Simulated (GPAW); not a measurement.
# Near-edge structure at the Ti K edge of BaTiO3 (P4mm)

Aim: the near-edge shape at the Ti K edge of BaTiO3 (P4mm), and what the core hole does to it.

Method: X-ray absorption from dipole matrix elements to empty bands, plane-wave PAW PBE, in GPAW 26.7.0.

An experiment to compare with: “Dielectric response of BaTiO3 electronic states under AC fields via microsecond time-resolved X-ray absorption spectroscopy” (2021, arxiv:2101.12483). The Ti K-edge X-ray absorption of an epitaxial barium titanate film was recorded with microsecond time resolution while a triangular AC voltage was applied. Changes in the pre-edge, shoulder and main-peak intensities were followed and compared with reference powders and multiple-scattering simulations. It reports Ti K-edge features by XANES, partial fluorescence yield on 650 nm epitaxial PLD film and standard powder; hump nearly flat in the film; the values are set beside the results at the end.

Most raw output is cut from this account.

The database entry behind the starting cell differs from later determinations by our own check (c/a about 0.6 % short), so it need not match the best structure at ambient conditions.

### Step 1. Starting point

Symmetry: P4mm, No. 99, tetragonal system. The conventional cell has a = 4.000 Å, b = 4.000 Å, c = 4.018 Å, α = 90.00°, β = 90.00°, γ = 90.00°. Nearest to Ba lie 12 O at 2.79 to 2.88 Å. Nearest to Ti lie 6 O at 1.89 to 2.13 Å. Nearest to O lie 2 Ti at 2.00 Å and 4 Ba at 2.79 to 2.88 Å. O has 2 Ti at 1.89 to 2.13 Å and 4 Ba at 2.83 Å nearest. Farther neighbours and most contacts between anions are not listed.

Structure file:

```
Ba Ti O
1.0
     3.99980    0.00000    0.00000
     0.00000    3.99980    0.00000
     0.00000    0.00000    4.01800
Ba Ti O
1 1 3
Direct
  0.00000 0.00000 0.00000
  0.50000 0.50000 0.49000
  0.00000 0.50000 0.51700
  0.50000 0.00000 0.51700
  0.50000 0.50000 0.01900
```

### Step 2. The field without a hole

The ground state comes first: it tells whether the system has a gap, which decides how the excited electron is treated.

Contents of scf.py:

```python
import numpy as np
from ase import Atoms
from ase.parallel import parprint, paropen
from gpaw import GPAW, PW, FermiDirac, Mixer, MixerDif, setup_paths
from gpaw.test import gen
setup_paths.insert(0, '.')
gen('Ti', name='nch1s', xcname='PBE', corehole=(1, 0, 0), write_xml=True)
from gpaw.mpi import world
world.barrier()

atoms = Atoms('BaTiO3',
    cell=[[3.9998, 0, 0],
     [0, 3.9998, 0],
     [0, 0, 4.018]],
    scaled_positions=[[0, 0, 0],
     [0.5, 0.5, 0.49],
     [0, 0.5, 0.517],
     [0.5, 0, 0.517],
     [0.5, 0.5, 0.019]],
    pbc=True)
atoms.calc = calc = GPAW(legacy_gpaw=True, mode=PW(500, force_complex_dtype=True), xc='PBE', setups={1: 'nch1s'},
    kpts={'size': (6, 6, 6), 'gamma': True}, occupations=FermiDirac(0.05),
    charge=0, mixer=Mixer(0.1, 5, 50), maxiter=150,
    convergence={'density': 0.0001, 'eigenstates': 1e-6}, txt='scf.txt')
energy = atoms.get_potential_energy() + calc.get_reference_energy()
ef = calc.get_fermi_level()
out = dict(energy=energy, fermi=ef, forces=atoms.get_forces().tolist())
parprint(f'all-electron energy {energy:.4f} eV, Fermi level {ef:.4f} eV')
ev = np.array([[calc.get_eigenvalues(k, s) for k in range(len(calc.get_ibz_k_points()))] for s in range(calc.get_number_of_spins())])
out['homo'], out['lumo'], out['counts'] = ev[ev < ef].max(), ev[ev > ef].min(), sorted(set((ev < ef).sum((0, 2)).tolist()))
out['filled'] = (ev[:, 0] < ef).sum(1).tolist()
import json
with paropen('out.json', 'w') as f:
    json.dump(out, f)
```

On the command line:

```
$ OMP_NUM_THREADS=1 mpirun -n 4 gpaw python scf.py
```

The job ended after 11 s (4 MPI ranks of Arm Neoverse V2, shared host; peak memory 0.19 GiB).

The mesh shows a gap of 1.81 eV, so the hole is first treated in a charged cell, without the excited electron.

### Step 3. Spectrum without a core hole, Ti atom 2

Without a hole the spectrum is the empty density of states of the right symmetry on the absorber, weighted by matrix elements. It needs only the small cell and serves as the baseline. The data set with a hole of occupation 0 only carries the core orbital.

The absorber has 1 O at 1.89 Å, 4 O at 2.00 Å and 1 O at 2.13 Å (distorted octahedral, site symmetry 4mm).

Contents of xas.py:

```python
import numpy as np
from ase import Atoms
from ase.parallel import parprint, paropen
from gpaw import GPAW, PW, FermiDirac, Mixer, MixerDif, setup_paths
from gpaw.test import gen
setup_paths.insert(0, '.')
gen('Ti', name='nch1s', xcname='PBE', corehole=(1, 0, 0), write_xml=True)
from gpaw.mpi import world
world.barrier()

atoms = Atoms('BaTiO3',
    cell=[[3.9998, 0, 0],
     [0, 3.9998, 0],
     [0, 0, 4.018]],
    scaled_positions=[[0, 0, 0],
     [0.5, 0.5, 0.49],
     [0, 0.5, 0.517],
     [0.5, 0, 0.517],
     [0.5, 0.5, 0.019]],
    pbc=True)
atoms.calc = calc = GPAW(legacy_gpaw=True, mode=PW(500, force_complex_dtype=True), xc='PBE', setups={1: 'nch1s'},
    kpts={'size': (6, 6, 6), 'gamma': True}, occupations=FermiDirac(0.02),
    charge=0, mixer=Mixer(0.1, 5, 50), maxiter=150,
    convergence={'density': 0.0001, 'eigenstates': 1e-6}, txt='scf.txt')
energy = atoms.get_potential_energy() + calc.get_reference_energy()
ef = calc.get_fermi_level()
out = dict(energy=energy, fermi=ef, forces=atoms.get_forces().tolist())
parprint(f'all-electron energy {energy:.4f} eV, Fermi level {ef:.4f} eV')
ev = np.array([[calc.get_eigenvalues(k, s) for k in range(len(calc.get_ibz_k_points()))] for s in range(calc.get_number_of_spins())])
out['homo'], out['lumo'], out['counts'] = ev[ev < ef].max(), ev[ev > ef].min(), sorted(set((ev < ef).sum((0, 2)).tolist()))
out['filled'] = (ev[:, 0] < ef).sum(1).tolist()

from ase.units import Ha
from gpaw.xas import dipole_matrix_elements
nb = int(calc.get_number_of_electrons() / 2) + 47
top, nb = nb, nb + 8 + nb // 12
nscf = calc.fixed_density(kpts={'size': (6, 6, 6), 'gamma': True}, nbands=nb,
    convergence={'bands': top, 'eigenstates': 1e-5}, maxiter=60, txt='nscf.txt')
cell = atoms.cell.array
ops = [cell.T @ U.T @ np.linalg.inv(cell.T) for U in nscf.wfs.kd.symmetry.op_scc]
filled = [20]  # bands filled in the ground state, by spin
E = np.arange(-25, 34, 0.1)
fwhm = np.interp(E, [4, 25], [0.94, 3.5])
Y, X, zero, highest = 0, 0, 1e9, 1e9
for spin in range(nscf.get_number_of_spins()):
    wfs = nscf.wfs
    A = dipole_matrix_elements(wfs.setups[1])
    eps = np.zeros((wfs.kd.nibzkpts, nb))
    d = np.zeros((3, A.shape[1], wfs.kd.nibzkpts, nb), complex)
    for kpt in wfs.kpt_u:
        if kpt.s == spin and 1 in kpt.P_ani:
            eps[kpt.k] = kpt.eps_n * Ha
            d[:, :, kpt.k] = (kpt.weight * wfs.nspins / 2) ** 0.5 * np.inner(A, kpt.P_ani[1])
    world.sum(eps)
    world.sum(d)
    T = np.einsum('amkn,bmkn->abkn', d, d.conj()).real
    T = sum(np.einsum('ai,ijkn,bj->abkn', R, T, R) for R in ops) / len(ops)
    empty = np.ones_like(eps, bool) & (np.arange(nb) >= filled[spin])
    zero, highest = min(zero, eps[empty].min()), min(highest, eps[:, top - 1].min())
    lines = [(eps, T, empty)] if spin == 0 else lines + [(eps, T, empty)]
for eps, T, empty in lines:
    f = np.einsum('aakn->akn', T).reshape(3, -1)
    x = eps.ravel() - zero
    w = np.interp(x, E, fwhm) / 2.35482
    g = np.exp(-0.5 * ((E[:, None] - x) / w) ** 2) / (w * (2 * np.pi) ** 0.5)
    Y = Y + (f * empty.ravel()) @ g.T
    X = X + (f * ~empty.ravel()) @ g.T
out.update(E=E.round(2).tolist(), xas=Y.tolist(), xes=X.tolist(), zero=zero, valid=highest - zero, nk=len(eps), nb=nb)
for i in range(0, len(E), 10):
    parprint(f'{E[i]:7.2f}', *(f'{v:10.3e}' for v in Y[:, i]))
import json
with paropen('out.json', 'w') as f:
    json.dump(out, f)
```

On the command line:

```
$ OMP_NUM_THREADS=1 mpirun -n 4 gpaw python xas.py
```

It took 26 s on 4 MPI ranks; peak memory 0.26 GiB; 1.7 min of CPU time.

The Ti K spectrum, Ti atom 2, no core hole (energy from the lowest empty level; intensity scaled to a mean of 1 over the first 20 eV; polarised curves are means over the symmetry-equivalent atoms):

```csv
E (eV),isotropic,ε ⊥ c,ε ∥ c
-2.0,0.00,0.00,0.00
-1.5,0.00,0.00,0.00
-1.0,0.00,0.00,0.00
-0.5,0.00,0.00,0.00
0.0,0.01,0.01,0.00
0.5,0.03,0.03,0.01
1.0,0.04,0.04,0.04
1.5,0.07,0.07,0.07
2.0,0.09,0.07,0.11
2.5,0.16,0.12,0.24
3.0,0.34,0.27,0.47
3.5,0.48,0.40,0.62
4.0,0.43,0.37,0.56
4.5,0.45,0.36,0.61
5.0,0.48,0.39,0.66
5.5,0.35,0.30,0.45
6.0,0.21,0.21,0.23
6.5,0.16,0.17,0.15
7.0,0.16,0.17,0.14
7.5,0.13,0.14,0.12
8.0,0.11,0.11,0.10
8.5,0.10,0.10,0.09
9.0,0.11,0.11,0.11
9.5,0.13,0.13,0.12
10.0,0.18,0.18,0.17
10.5,0.31,0.31,0.31
11.0,0.59,0.59,0.61
11.5,1.05,1.02,1.09
12.0,1.59,1.55,1.68
12.5,2.05,1.99,2.16
13.0,2.25,2.20,2.36
13.5,2.24,2.21,2.30
14.0,2.14,2.14,2.15
14.5,2.06,2.08,2.03
15.0,2.00,2.02,1.97
15.5,1.95,1.96,1.93
16.0,1.90,1.91,1.89
16.5,1.90,1.90,1.88
17.0,1.96,1.97,1.92
17.5,2.07,2.09,2.02
18.0,2.18,2.22,2.11
18.5,2.24,2.28,2.15
19.0,2.21,2.26,2.11
19.5,2.12,2.18,2.00
20.0,1.99,2.06,1.87
20.5,1.88,1.94,1.76
21.0,1.81,1.87,1.70
21.5,1.81,1.86,1.71
22.0,1.87,1.91,1.77
22.5,1.96,2.01,1.87
23.0,2.06,2.10,1.97
23.5,2.13,2.17,2.05
24.0,2.18,2.22,2.10
24.5,2.22,2.26,2.15
25.0,2.27,2.31,2.19
25.5,2.33,2.37,2.24
26.0,2.36,2.41,2.27
26.5,2.35,2.40,2.25
27.0,2.27,2.32,2.17
27.5,2.14,2.19,2.04
28.0,1.97,2.02,1.88
28.5,1.80,1.84,1.72
29.0,1.66,1.69,1.58
29.5,1.56,1.59,1.49
30.0,1.51,1.54,1.44
30.5,1.49,1.52,1.43
31.0,1.49,1.52,1.43
31.5,1.49,1.52,1.42
32.0,1.48,1.52,1.41
```

Main maxima below 30 eV (height): 3.6 eV (0.48), 4.9 eV (0.48), 13.2 eV (2.26), 18.6 eV (2.24) and 26.1 eV (2.36). A K edge sees empty p states. The weak features of the first eV are p character mixed into the empty d bands; the main 4p edge lies above them.

The same matrix elements for filled bands give the Ti K emission of Ti atom 2 (ground-state approximation; energy from the lowest empty level, largest value 1):

```csv
E (eV),emission
-24.00,0.00
-23.25,0.00
-22.50,0.00
-21.75,0.00
-21.00,0.00
-20.25,0.00
-19.50,0.01
-18.75,0.25
-18.00,0.88
-17.25,0.19
-16.50,0.00
-15.75,0.00
-15.00,0.00
-14.25,0.00
-13.50,0.00
-12.75,0.00
-12.00,0.01
-11.25,0.01
-10.50,0.00
-9.75,0.00
-9.00,0.00
-8.25,0.00
-7.50,0.00
-6.75,0.01
-6.00,0.15
-5.25,0.51
-4.50,0.98
-3.75,0.39
-3.00,0.23
-2.25,0.11
-1.50,0.01
-0.75,0.00
0.00,0.00
0.75,0.00
1.50,0.00
2.25,0.00
3.00,0.00
```

Emission maxima: -18.0 eV (0.88) and -4.6 eV (1.00).

### Step 4. Reference energy of the supercell

The photon energy needs a difference of total energies, so the cell and mesh of the coming hole run are first run without a hole.

Changes to scf.py since step 2:

```diff
@@ -10,14 +10,19 @@
 
-atoms = Atoms('BaTiO3',
-    cell=[[3.9998, 0, 0],
-     [0, 3.9998, 0],
-     [0, 0, 4.018]],
+atoms = Atoms('Ba2Ti2O6',
+    cell=[[-3.9998, 3.9998, 0],
+     [-3.9998, -3.9998, 0],
+     [3.9998, 0, 4.018]],
     scaled_positions=[[0, 0, 0],
-     [0.5, 0.5, 0.49],
-     [0, 0.5, 0.517],
-     [0.5, 0, 0.517],
-     [0.5, 0.5, 0.019]],
+     [0.5, 0.5, 0],
+     [0.245, 0.745, 0.49],
+     [0.745, 0.245, 0.49],
+     [0.5085, 0.0085, 0.517],
+     [0.0085, 0.5085, 0.517],
+     [0.0085, 0.0085, 0.517],
+     [0.5085, 0.5085, 0.517],
+     [0.0095, 0.5095, 0.019],
+     [0.5095, 0.0095, 0.019]],
     pbc=True)
-atoms.calc = calc = GPAW(legacy_gpaw=True, mode=PW(500, force_complex_dtype=True), xc='PBE', setups={1: 'nch1s'},
-    kpts={'size': (6, 6, 6), 'gamma': True}, occupations=FermiDirac(0.05),
+atoms.calc = calc = GPAW(legacy_gpaw=True, mode=PW(500, force_complex_dtype=True), xc='PBE', setups={2: 'nch1s'},
+    kpts={'size': (5, 5, 5), 'gamma': True}, occupations=FermiDirac(0.02),
     charge=0, mixer=Mixer(0.1, 5, 50), maxiter=150,
```

On the command line:

```
$ OMP_NUM_THREADS=1 mpirun -n 4 gpaw python scf.py
```

It took 35 s on 4 MPI ranks; peak memory 0.27 GiB.

Reference energy: -501325.225 eV with the cores included.

### Step 5. Spectrum with FCH, Ti atom 2

The holes are 5.7 Å apart. In GPAW the data set carries the hole's charge, so charge=0 means a charged cell and charge=-1 a neutral one. The excited electron is left out and a uniform background balances the charge. After the field has converged, empty bands are computed with the density fixed and the dipole matrix elements are summed.

Changes to xas.py since step 3:

```diff
@@ -6,3 +6,3 @@
 setup_paths.insert(0, '.')
-gen('Ti', name='nch1s', xcname='PBE', corehole=(1, 0, 0), write_xml=True)
+gen('Ti', name='fch1s', xcname='PBE', corehole=(1, 0, 1), write_xml=True)
 from gpaw.mpi import world
@@ -10,14 +10,19 @@
 
-atoms = Atoms('BaTiO3',
-    cell=[[3.9998, 0, 0],
-     [0, 3.9998, 0],
-     [0, 0, 4.018]],
+atoms = Atoms('Ba2Ti2O6',
+    cell=[[-3.9998, 3.9998, 0],
+     [-3.9998, -3.9998, 0],
+     [3.9998, 0, 4.018]],
     scaled_positions=[[0, 0, 0],
-     [0.5, 0.5, 0.49],
-     [0, 0.5, 0.517],
-     [0.5, 0, 0.517],
-     [0.5, 0.5, 0.019]],
+     [0.5, 0.5, 0],
+     [0.245, 0.745, 0.49],
+     [0.745, 0.245, 0.49],
+     [0.5085, 0.0085, 0.517],
+     [0.0085, 0.5085, 0.517],
+     [0.0085, 0.0085, 0.517],
+     [0.5085, 0.5085, 0.517],
+     [0.0095, 0.5095, 0.019],
+     [0.5095, 0.0095, 0.019]],
     pbc=True)
-atoms.calc = calc = GPAW(legacy_gpaw=True, mode=PW(500, force_complex_dtype=True), xc='PBE', setups={1: 'nch1s'},
-    kpts={'size': (6, 6, 6), 'gamma': True}, occupations=FermiDirac(0.02),
+atoms.calc = calc = GPAW(legacy_gpaw=True, mode=PW(500, force_complex_dtype=True), xc='PBE', setups={2: 'fch1s'},
+    kpts={'size': (5, 5, 5), 'gamma': True}, occupations=FermiDirac(0.02),
     charge=0, mixer=Mixer(0.1, 5, 50), maxiter=150,
@@ -34,3 +39,3 @@
 from gpaw.xas import dipole_matrix_elements
-nb = int(calc.get_number_of_electrons() / 2) + 47
+nb = int(calc.get_number_of_electrons() / 2) + 90
 top, nb = nb, nb + 8 + nb // 12
@@ -40,4 +45,4 @@
 ops = [cell.T @ U.T @ np.linalg.inv(cell.T) for U in nscf.wfs.kd.symmetry.op_scc]
-filled = [20]  # bands filled in the ground state, by spin
-E = np.arange(-25, 34, 0.1)
+filled = [40]  # bands filled in the ground state, by spin
+E = np.arange(-6, 34, 0.1)
 fwhm = np.interp(E, [4, 25], [0.94, 3.5])
@@ -46,3 +51,3 @@
     wfs = nscf.wfs
-    A = dipole_matrix_elements(wfs.setups[1])
+    A = dipole_matrix_elements(wfs.setups[2])
     eps = np.zeros((wfs.kd.nibzkpts, nb))
@@ -50,5 +55,5 @@
     for kpt in wfs.kpt_u:
-        if kpt.s == spin and 1 in kpt.P_ani:
+        if kpt.s == spin and 2 in kpt.P_ani:
             eps[kpt.k] = kpt.eps_n * Ha
-            d[:, :, kpt.k] = (kpt.weight * wfs.nspins / 2) ** 0.5 * np.inner(A, kpt.P_ani[1])
+            d[:, :, kpt.k] = (kpt.weight * wfs.nspins / 2) ** 0.5 * np.inner(A, kpt.P_ani[2])
     world.sum(eps)
```

On the command line:

```
$ OMP_NUM_THREADS=1 mpirun -n 4 gpaw python xas.py
```

It took 2.6 min on 4 MPI ranks; peak memory 0.46 GiB.

The Ti K spectrum, Ti atom 2, full core hole (charged cell) (energy from the lowest empty level; intensity scaled to a mean of 1 over the first 20 eV; polarised curves are means over the symmetry-equivalent atoms):

```csv
E (eV),isotropic,ε ⊥ c,ε ∥ c
-2.0,0.00,0.00,0.00
-1.5,0.00,0.00,0.00
-1.0,0.00,0.00,0.00
-0.5,0.00,0.00,0.00
0.0,0.01,0.02,0.00
0.5,0.02,0.03,0.00
1.0,0.01,0.01,0.01
1.5,0.03,0.01,0.06
2.0,0.14,0.06,0.30
2.5,0.26,0.14,0.49
3.0,0.19,0.14,0.30
3.5,0.06,0.04,0.09
4.0,0.04,0.03,0.04
4.5,0.22,0.21,0.25
5.0,0.57,0.53,0.63
5.5,0.60,0.56,0.67
6.0,0.31,0.29,0.35
6.5,0.14,0.14,0.14
7.0,0.15,0.16,0.13
7.5,0.20,0.21,0.18
8.0,0.22,0.23,0.20
8.5,0.20,0.21,0.19
9.0,0.18,0.18,0.17
9.5,0.16,0.16,0.15
10.0,0.15,0.15,0.15
10.5,0.17,0.17,0.17
11.0,0.23,0.23,0.23
11.5,0.35,0.35,0.36
12.0,0.61,0.59,0.65
12.5,1.07,1.02,1.15
13.0,1.68,1.61,1.82
13.5,2.27,2.18,2.43
14.0,2.64,2.58,2.77
14.5,2.77,2.75,2.81
15.0,2.73,2.75,2.69
15.5,2.62,2.66,2.53
16.0,2.48,2.53,2.38
16.5,2.32,2.37,2.24
17.0,2.18,2.21,2.11
17.5,2.08,2.11,2.02
18.0,2.07,2.10,2.00
18.5,2.14,2.18,2.06
19.0,2.25,2.30,2.16
19.5,2.34,2.40,2.24
20.0,2.36,2.41,2.24
20.5,2.28,2.34,2.16
21.0,2.15,2.21,2.03
21.5,2.01,2.07,1.89
22.0,1.90,1.95,1.79
22.5,1.84,1.89,1.75
23.0,1.84,1.89,1.76
23.5,1.89,1.93,1.81
24.0,1.95,1.99,1.88
24.5,2.03,2.07,1.96
25.0,2.11,2.14,2.04
25.5,2.17,2.21,2.10
26.0,2.22,2.26,2.15
26.5,2.25,2.29,2.17
27.0,2.24,2.28,2.16
27.5,2.19,2.23,2.11
28.0,2.09,2.13,2.01
28.5,1.95,1.99,1.88
29.0,1.79,1.83,1.72
29.5,1.63,1.66,1.57
30.0,1.49,1.52,1.44
30.5,1.39,1.41,1.34
31.0,1.33,1.35,1.29
31.5,1.30,1.32,1.26
32.0,1.29,1.31,1.25
```

Main maxima below 30 eV (height): 2.6 eV (0.26), 5.3 eV (0.64), 7.9 eV (0.22), 14.6 eV (2.77), 19.8 eV (2.36) and 26.7 eV (2.25). A K edge sees empty p states. The first eV above the zero hold little dipole weight, as the lowest empty bands are of d character; the main edge, of 4p character, rises through 0.6 near 12 eV above the zero.

The hole costs E(hole) − E(ground) = 4976.30 eV, and the lowest empty level of the hole cell on the spectrum's mesh lies at 8.05 eV, which puts the zero at 4984.35 eV. One term is added: -22.82 eV, since the hole is spin-paired here and a spin-polarised one costs that much less in the free atom (computed apart). The photon energy is then 4961.53 eV. The tabulated edge of the element is 4966 eV. The functional and the charged cell's background leave an error of a few eV in such absolute values.

(Continued in part 2 of 2.)

[Logs are printed without paths, hosts, clocks, repeated set-up lines and the standing remarks that a program may print on its own settings, such as how far it seeks lower states.]

[Hosts, paths, dates, database ids (printed as entryN), source tags and the programs' standing remarks are cut or masked in the printed files.]

[Lists of maxima count a maximum above −3 eV only where it reaches 4 % of the highest in the window and stands out from its surroundings by 2 % of it (1.5 % where it reaches 55 %); shoulders and weaker maxima are passed over, and of the rest the first, up to two pre-edge ones and the few strongest are named.]

[This study's Quantum ESPRESSO runs used version 7.5.]
